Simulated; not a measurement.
# SiC (F-43m): Sb_C, q = −1, part 2 of 2

Wanted: the geometry of Sb_C at charge −1 in SiC (F-43m), and the states that it brings. We take a cell of 54 host atoms with 1 C taken out and 1 Sb put in.

Plane-wave PAW DFT, r2SCAN; relaxation and single points of a defect supercell at fixed charge in a uniform background.

So far: The starting structure; Relaxing the atoms, r2SCAN.

**3. Levels and charges at this geometry**

Level of this step: plane-wave PAW DFT, r2SCAN; single point of a charged defect supercell on the structure relaxed with r2SCAN.

This run also reports how far each state near the gap is spread.

The input, qm1.point/input.yaml:

```yaml
crystal:
  checkpoint: "../qm1.relax.run"
  host: checkpoint
total_charge: -1
basis:
  ecutwfc: 500
  xc_grid: 2
hamiltonian:
  xc: r2scan
kpoints:
  mp_grid: { grid: [2, 2, 2], shift: [0.5, 0.5, 0.5] }
scf:
  occupations: { method: fixed }
  max_iter: 80
output:
  forces: true
  eigenvalues: true
  charged_corrections:
    epsilon: 7.01
    static_epsilon: 10.34
    defect_position: [0.416667, 0.416667, 0.416667]
  eigenstates: { localisation: true }
  populations: true
  band_densities: [{ bands: [v1, v1] }, { bands: [c1, c1] }]
  write_density: true
  write_potential: true
  volumetric_format: npy
checkpoint:
  read: "../qm1.relax.run"
  write: "../qm1.point.run"
  compress: false
  write_wavefunctions: false
  write_every: 100000
```

Started as:

```
> dft run input.yaml --threads 4 --pin off --max-ram 7536MiB --backend cpu --events-out ev --progress --plain --runs-dir out
```

Numbers of over 12 decimals in the logs are rounded to 6 here.

Log:

```text
[...]
crystal.checkpoint: the structure is that of <dir>, a `relax` run, at its step 7: its result, under r2scan at a charge of -1 e; 54 atoms read, 0 with a starting moment; crystal.structure_sha256 for this input is
[...]
Crystal: 54 atoms, lattice volume = 558.130 Å³
Basis set: ecut = 500 eV, 14163 PW (Γ), exchange–correlation on 144×144×144 points (8 copies of the dense FFT grid, shifted against one another)
Bands: 168, of which v1, the nominal top of the filled ones, is band 114 counted from 1 (113 counted from 0)
Symmetry: 1 space group operations
[...]
k-points: 4 of 8 (time reversal used)
[...]
SCF iter   1: F=—  HF=-30292.887836 eV  |F-HF|=—  |Δ(HF+E_count)|=         —  Δρ=1.42e-6  dr2=9.31e-9  dr2_τ=2.86e-10  ethr=1.29e-11  ⟨swp⟩=3.0  Hψ=1583  notcnv=0
[...]
SCF iter   2: F=-30292.887836 eV  HF=-30292.887836 eV  |F-HF|=2.62e-9  |Δ(HF+E_count)|=   4.20e-9  Δρ=9.15e-7  dr2=3.80e-9  dr2_τ=5.90e-11  ethr=4.08e-12  ⟨swp⟩=7.0  Hψ=3221  notcnv=0
SCF 1 converged in 2 iterations: F = -30292.887836 eV  dr2 = 3.80e-9
[...]
SCF converged after 2 iterations
Free energy (F): -30292.887836 eV
[...]
Internal energy: -30292.887836 eV  (E = F + TS)
E sigma→0 (E₀):  -30292.887836 eV
Fermi energy:    12.105617 eV
[...]
--- Forces (eV/Å), atoms counted from 1 ---
  atom   1  Si    -0.00260018    -0.00407944    -0.00374357
  atom   2  C     -0.00060056     0.00113402    -0.00046806
  [... 13 atoms left out ...]
  atom  16  C     -0.00738447     0.00617285    -0.00543988
  [... 10 atoms left out ...]
  atom  27  Si     0.00251353     0.00165552     0.00132318
  atom  28  Sb    -0.00548952    -0.00656862    -0.00896582
  atom  29  Si    -0.00274272    -0.00553761    -0.00136756
  atom  30  C      0.00781722     0.00760566     0.00118103
  [... 1 atom left out ...]
  atom  32  C     -0.00427933     0.00791528    -0.00758481
  atom  33  Si    -0.00329322    -0.00486793     0.00380861
  atom  34  C      0.00694965     0.00354159     0.00798812
  [... 10 atoms left out ...]
  atom  45  Si    -0.00570574     0.00092480    -0.00176492
  atom  46  C      0.00294292     0.00631091     0.00825134
  [... 8 atoms left out ...]
  max |Σ_I F_I| component: 2.46e-3 eV/Å
--- Charged-cell corrections in eV (Makov–Payne, q = -1.000 e, ε = 7.010 of the electrons, 10.340 with the ions) ---
[...]
E_corr1          = +0.360301  (monopole, q²α_M/2εL)
  F Makov-Payne    = n/a  (the rows are of the electrons' constant alone; dft place-levels tells what screens the charge)
[...]
--- Band table (eV) ---
[...]
[... further k-points left out ...]
--- Löwdin populations: 54 sites ---
  site symbol       q [e]
     0     Si      2.9223
     1      C      5.0406
  [... 13 atoms left out ...]
    15      C      5.0410
  [... 10 atoms left out ...]
    26     Si      3.1876
    27     Sb     14.6862
    28     Si      3.1763
    29      C      5.0446
  [... 1 atom left out ...]
    31      C      5.0409
    32     Si      3.1764
    33      C      5.0445
  [... 10 atoms left out ...]
    44     Si      3.1764
    45      C      5.0446
  [... 8 atoms left out ...]
  spilling = 0.011284 (of n_electrons = 228.000000)
--- Band densities, each state counted as filled ---
  window                                       electrons  max residual (eV)  cut levels
  bands: [v1, v1]                               2.000000             1.2e-9           0
  bands: [c1, c1]                               2.000000             2.0e-5           1
```

Run time: 26 s. Hardware: 4 threads of Arm Neoverse V1, shared host; peak memory 2.4 GiB; 1.7 min of CPU time.

States next to the filling edge at the first k-point, on the run's own zero (eigenstates.tsv). The participation number counts the atoms that a state is spread over, of 54; bands count from 0.

| spin | band | energy (eV) | occupation | participation | largest share on | share |
| --- | --- | --- | --- | --- | --- | --- |
| both | 108 | 9.456 | 2.00 | 30.4 | C38 | 0.05 |
| both | 109 | 9.456 | 2.00 | 30.4 | C36 | 0.05 |
| both | 110 | 9.960 | 2.00 | 11.2 | Sb28 | 0.21 |
| both | 111 | 10.490 | 2.00 | 11.6 | Sb28 | 0.20 |
| both | 112 | 10.491 | 2.00 | 11.6 | Sb28 | 0.20 |
| both | 113 | 12.106 | 2.00 | 37.6 | Si27 | 0.08 |
| both | 114 | 12.487 | 0.00 | 43.6 | Si29 | 0.05 |
| both | 115 | 12.488 | 0.00 | 43.6 | Si3 | 0.05 |
| both | 116 | 13.158 | 0.00 | 43.3 | Si27 | 0.05 |
| both | 117 | 13.355 | 0.00 | 46.2 | Si29 | 0.04 |
| both | 118 | 13.355 | 0.00 | 46.2 | Si45 | 0.04 |

Under r2SCAN at the first k-point of a 2×2×2 shifted mesh, the highest filled state is spread over 38 of 54 atoms, and the lowest empty one, 0.38 eV above it, is spread over 44 of 54 atoms.

Löwdin populations of the atoms near the centre, and their excess over far atoms of the same element, which can also hold differences between inequivalent host sites (the log counts sites from 0):

| atom | distance from the centre (Å) | electrons | excess |
| --- | --- | --- | --- |
| Sb28 | 0.04 | 14.686 | - |
| Si33 | 2.28 | 3.176 | 0.259 |
| Si29 | 2.28 | 3.176 | 0.259 |
| Si45 | 2.28 | 3.176 | 0.259 |
| Si27 | 2.34 | 3.188 | 0.270 |
| C34 | 3.14 | 5.045 | 0.009 |
| C16 | 3.14 | 5.041 | 0.005 |
| C30 | 3.14 | 5.045 | 0.009 |

Smooth density of the highest filled band in the ac plane at fractional y = 0.417, through the centre, with atoms of C and Sb within 0.45 Å of it.

Ten steps, logarithmic in the rise over the least value, from '_' (-0.09 × 1e-2 Å⁻³) to '@' (1.86 × 1e-2 Å⁻³), each cell a mean:
```
%%##**++++########**++++++****%%%%##**++==++++++**%%
##**++==++****##**++======++**######**++========++**
**++++++++****++++**++======++****++====++========++
****++++++**++++++####**++==++++++++++****++++====++
**####**++++++==++##%%%%**++====++****####**++====++
**####%%**======**%%%%####++======**####%%##++====++
++**##%%##**++++**##%%##**++++++++++**####**++==++++
**++++######********####**++**####**++******++++**##
##**++++**********++++++++++**%%%%##**==++++++**##%%
%%**++====++++++++++======++**##%%%%**++==++++**##%%
##**++========++++****++++++++****##**++====++++**##
****++++====++****######**++++++++++++++++++====++**
**######++==++**##**++**##**++====++****##**++====++
####%%@@##++==**##**__--**##**==++**####%%%%**====++
**%%@@@@@@##++++####++--**##**++++**%%%%%%%%##++++++
****##%%%%##******##########**++++**########********
**++++++++**********######**++++******++++++++****##
##++==++++********++++++++++++++******++==++++**####
##**++++**##**++**##**========++******++++++******##
####**++******++**%%%%**++======++####**++++**++++**
##%%%%**++++**++**@@@@%%**======++**%%%%##++++++====
##%%%%%%##++++==**%%@@%%##++++++++++##%%%%**++++++**
%%@@%%%%%%##**++++##%%##**********++++**####**++**##
%%%%##**########****####****####%%##************##%%
```
Columns run along a (9.2 Å), rows up along c (9.2 Å). Atoms in or near the plane, at fractional coordinates: C at (0.08, 0.08), C at (0.07, 0.42), C at (0.08, 0.76), C at (0.42, 0.07), Sb at (0.42, 0.42), C at (0.42, 0.76), C at (0.76, 0.08), C at (0.76, 0.42), C at (0.75, 0.75).

Smooth density of the lowest empty band in the ac plane at fractional y = 0.417, through the centre, with atoms of C and Sb within 0.45 Å of it.

Ten steps, logarithmic in the rise over the least value, from '0' (0.04 × 1e-2 Å⁻³) to '9' (2.85 × 1e-2 Å⁻³), each cell a mean:
```
77532456653345566654443367
66532234542112344444432135
55433323453000112222333213
45423433566301112343223333
56752333578522223565422334
56775322578643333466542344
56777544467754454346653244
54566555556654455424553245
65433235554443346643332256
66532014555432234554321246
65433234566543223444321145
65322345555654322344310135
67543246645665433565320014
67886435656766544577653113
57998645666655654578875434
56788765676655565556776555
64445555566665555543444456
65443335654555434553233346
65445533665333301453233335
66534543687522211465323323
67753443699742332578632322
67875444589842444467763455
78777655467765565456665567
77656666555666666555554577
```
Columns run along a (9.2 Å), rows up along c (9.2 Å). Atoms in or near the plane, at fractional coordinates: C at (0.08, 0.08), C at (0.07, 0.42), C at (0.08, 0.76), C at (0.42, 0.07), Sb at (0.42, 0.42), C at (0.42, 0.76), C at (0.76, 0.08), C at (0.76, 0.42), C at (0.75, 0.75).

Valence density in the ac plane at fractional y = 0.417, through the centre, with atoms of C and Sb within 0.45 Å of it. It is the smooth field of the valence electrons, not physical close to the nuclei.

Ten steps, logarithmic in the rise over the least value, from '0' (0 e/Å³) to '9' (16 e/Å³), each cell a mean:
```
22222221122332221122232221
22111112222111112221111122
33210001232100012332100012
44320001344310002343200012
45432112345431002345421013
45543212345543212345542112
34554322234554322345543222
23443321223443321234443222
22222222222222221122222221
22110012222100112221111112
32100012332100012232100012
44310012344320002343210012
45431012478742001345421013
45543112479973211345543113
45554222358985322245543222
33444322235664322234443322
22222221222333222122222221
22111111222111112211111112
32200012222100011222100012
34320002333210001333210012
45432001344421001344421012
45543211345543112345542112
34554322345554222345553222
23444321234444321234444322
```
Columns run along a (9.2 Å), rows up along c (9.2 Å). Atoms in or near the plane, at fractional coordinates: C at (0.08, 0.08), C at (0.07, 0.42), C at (0.08, 0.76), C at (0.42, 0.07), Sb at (0.42, 0.42), C at (0.42, 0.76), C at (0.76, 0.08), C at (0.76, 0.42), C at (0.75, 0.75).

From the caveats of place-levels on the r2SCAN run of this state at a 2×2×2 shifted mesh, each cut to its opening words:

- charge −1: it parts from the run at its places by a charge that spreads by about 2.6 Å along one vector (1.3 Å or more is wide), by its potential at epsilon 7.01, taken [...]
- charge −1: a band-filling correction moves a carrier to the host's band edge, which changes its energy by -0.482 eV
- charge −1: its alignment with the host at atomic sites is doubtful: the mean over the far sites moves by +0.0921 eV from their farther parts to their nearer, more than [...]

**4. What came out**

```
charge                                                                 : −1
total moment                                                           : none, the run has no spin polarisation
energy gained in the first finished relaxation of this state as set up : 16.19 eV, from the randomly displaced start
largest displacement from the ideal sites                              : 0.45 Å
neighbours of Sb28                                                     : Si 2.29, Si 2.29, Si 2.29, Si 2.30, C 3.12, C 3.12, C 3.12, C 3.14, C 3.14, C 3.14, C 3.14, C 3.14, C 3.14, C 3.17 Å
move of Sb28 off its site                                              : 0.03 Å
highest filled state at the first k-point                              : spread over 38 of 54 atoms
lowest empty state at the first k-point                                : 0.38 eV above it, spread over 44 of 54 atoms
```

What this shows: At charge −1 the cell relaxes by 16.19 eV from its start (a figure that depends in part on that start) in its first finished relaxation; after the last one (r2SCAN) atoms stand up to 0.45 Å from the ideal sites; at the first k-point the highest filled state is spread over 38 of 54 atoms and the lowest empty one lies 0.38 eV above it. place-levels (r2SCAN) holds charge −1 at 0 μB (lowest) and 2 μB (0.70 eV over the lowest), and puts (0/−1) at 1.78 eV (with band filling) (no change of the lowest state) above the valence top, with a gap of 1.71 eV. The energy fell by 16.190 eV from the randomly displaced start; against the sites as typed, Si27 ends farthest off, by 0.45 Å, once the mean shift is taken out. Against a neutral run at the same places, place-levels reads the difference in charge as wide (2.60 Å where it is widest against the cell, wide from 1.31 Å); the carrier so read can be that of either run. Under r2SCAN at a 2×2×2 shifted mesh, the place-levels run that reads this state adds a band-filling term of -0.48 eV, which it does where it finds carriers beyond a band edge of the host. What this leaves open: r2SCAN makes the gap too small and tends to spread out bound carriers; spin–orbit coupling, which can matter with heavy atoms, is left out.

[Logs are printed without paths, hosts, clocks, repeated set-up lines and the standing remarks that a program may print on its own settings, such as how far it seeks lower states.]

[Hosts, paths, dates, database ids (printed as entryN), source tags and the programs' standing remarks are cut or masked in the printed files.]

[A defect's name tells the site on which it was built; relaxed atoms can leave that site.]

[For some hosts the program warned that the k-mesh of the response run may be too coarse for force constants and the static dielectric constant; such warnings are not shown here.]
